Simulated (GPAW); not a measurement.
Consider LiMnO2 (C2/m).

```xyz
8
Lattice="5.4407 0.0000 0.0000 0.3527 1.4049 4.8063 0.3527 -1.4049 4.8063" Properties=species:S:1:pos:R:3 pbc="T T T"
Mn    0.0000    0.0000    0.0000
Mn    3.0731    0.0000    4.8063
O     5.1153    0.0000    3.6827
O     2.7476    0.0000    8.4890
O     3.3985    0.0000    1.1235
O     1.0308    0.0000    5.9298
Li    1.5365    0.0000    2.4031
Li    4.6096    0.0000    7.2094
```

Absorber: atom 3, with 2 Mn at 1.92 Å, 2 Li at 2.09 Å, 1 Li at 2.26 Å and 1 Mn at 2.33 Å (distorted octahedral, site symmetry m). Method: GPAW, LDA + U (Mn 4 eV), full core hole (charged cell), 32-atom cell with 6.4 Å between holes, 3×3×2 k points, dipole transitions, Gaussian full width 0.9 eV up to 4 eV, rising linearly to 3.5 eV at 25 eV.

Question: Where do the maxima of the O K edge fall?

Main maxima up to 24 eV above the zero (height): 0.2 eV (0.94), 2.8 eV (1.24), 7.1 eV (2.05) and 9.9 eV (2.23). A K edge sees empty p states; the first features are O p mixed into the empty d states of the Mn neighbours, and the broad ones above probably into the cations' higher empty bands. The total-energy difference plus the lowest empty eigenvalue puts the zero at 525.20 eV. The functional and the charged cell's background leave an error in such absolute values: in the free atom LDA prices this hole 4.1 eV below PBE (computed apart), and PBE is itself good to a few eV.

The O K spectrum (energy from the lowest empty level; intensity scaled to a mean of 1 over the first 20 eV; polarised curves are means over the symmetry-equivalent atoms):

```tsv
E (eV)	isotropic	ε ∥ x	ε ∥ y	ε ∥ z
-2.0	0.00	0.00	0.00	0.00
-1.5	0.00	0.00	0.00	0.00
-1.0	0.01	0.01	0.01	0.02
-0.5	0.22	0.11	0.24	0.33
0.0	0.86	0.33	1.23	1.01
0.5	0.72	0.26	1.26	0.64
1.0	0.42	0.34	0.50	0.42
1.5	0.75	0.92	0.52	0.79
2.0	1.10	1.44	0.92	0.94
2.5	1.20	1.57	1.01	1.02
3.0	1.17	1.15	1.36	1.01
3.5	0.60	0.46	0.87	0.47
4.0	0.18	0.15	0.23	0.15
4.5	0.08	0.12	0.07	0.06
5.0	0.24	0.38	0.15	0.18
5.5	0.65	0.87	0.49	0.58
6.0	1.29	1.56	1.08	1.23
6.5	1.85	2.19	1.55	1.81
7.0	2.04	2.40	1.72	2.02
7.5	2.01	2.35	1.74	1.94
8.0	1.99	2.30	1.77	1.89
8.5	2.02	2.22	1.88	1.96
9.0	2.08	1.97	2.19	2.08
9.5	2.17	1.66	2.66	2.20
10.0	2.22	1.49	2.96	2.22
10.5	2.09	1.41	2.81	2.04
11.0	1.77	1.29	2.32	1.69
11.5	1.39	1.11	1.73	1.32
12.0	1.07	0.89	1.25	1.06
12.5	0.85	0.70	0.94	0.92
13.0	0.72	0.56	0.74	0.87
13.5	0.65	0.48	0.59	0.88
14.0	0.61	0.44	0.48	0.90
14.5	0.58	0.43	0.44	0.87
15.0	0.55	0.43	0.45	0.77
15.5	0.51	0.43	0.47	0.63
16.0	0.48	0.42	0.50	0.51
16.5	0.46	0.41	0.54	0.43
17.0	0.46	0.38	0.60	0.40
17.5	0.47	0.36	0.66	0.41
18.0	0.48	0.34	0.69	0.42
18.5	0.47	0.32	0.68	0.43
19.0	0.45	0.31	0.62	0.41
19.5	0.41	0.31	0.54	0.39
20.0	0.39	0.32	0.47	0.37
20.5	0.38	0.35	0.42	0.36
21.0	0.39	0.40	0.41	0.36
21.5	0.42	0.47	0.41	0.39
22.0	0.47	0.54	0.44	0.43
22.5	0.52	0.63	0.46	0.48
23.0	0.58	0.71	0.49	0.53
23.5	0.62	0.78	0.50	0.58
24.0	0.66	0.84	0.51	0.62
24.5	0.68	0.90	0.50	0.65
25.0	0.71	0.96	0.49	0.69
25.5	0.75	1.04	0.48	0.74
26.0	0.81	1.14	0.49	0.81
26.5	0.90	1.26	0.52	0.92
27.0	1.01	1.37	0.59	1.05
27.5	1.12	1.47	0.69	1.19
28.0	1.23	1.53	0.83	1.32
28.5	1.31	1.55	0.99	1.39
29.0	1.35	1.51	1.15	1.41
29.5	1.36	1.42	1.30	1.35
30.0	1.33	1.32	1.42	1.25
30.5	1.27	1.21	1.48	1.12
31.0	1.20	1.10	1.49	0.99
31.5	1.11	1.01	1.45	0.88
32.0	1.03	0.93	1.35	0.80
```

The hole lies in one spin channel, while the script sums the empty states of both and takes the lower zero; where the two channels are split, this blurs and shifts the curve. The spins start antiferromagnetically in a simple order, which needn't be the measured one; gap and edge can depend on it. The holes are only 6.4 Å apart, so the shape is probably not converged with cell size; no larger cell was run here. The mesh is coarse (0.46 Å⁻¹ between points), so small maxima may be mesh ripples. Lifetime broadening is put in by hand, and intensities beyond about 20 eV depend on it and on the partial waves; weight that the partial waves miss at high energy is lost. The structure is a computed Materials Project entry and may be a hypothetical form.

Run times and hardware (GPAW, LDA+U, spin-polarised, LiMnO2, cutoff 500 eV), all on 4 MPI ranks of Arm Neoverse N1, shared host:

| run | atoms | k-mesh | spectrum's k-mesh | empty bands | core hole | wall time |
| --- | --- | --- | --- | --- | --- | --- |
| SCF | 8 | 4×8×8 | – | – | – | 3.4 min |
| core-level spectrum | 32 | 2×2×2 | 3×3×2 | 217 | FCH | 28 min |

[Banner, clock and machine lines of the logs are left out without a mark of their own.]

[Logs are printed without paths, hosts, clocks, repeated set-up lines and the standing remarks that a program may print on its own settings, such as how far it seeks lower states.]

[Hosts, paths, dates, database ids (printed as entryN), source tags and the programs' standing remarks are cut or masked in the printed files.]

[Lists of maxima count a maximum above −3 eV only where it reaches 4 % of the highest in the window and stands out from its surroundings by 2 % of it (1.5 % where it reaches 55 %); shoulders and weaker maxima are passed over, and of the rest the first, up to two pre-edge ones and the few strongest are named.]
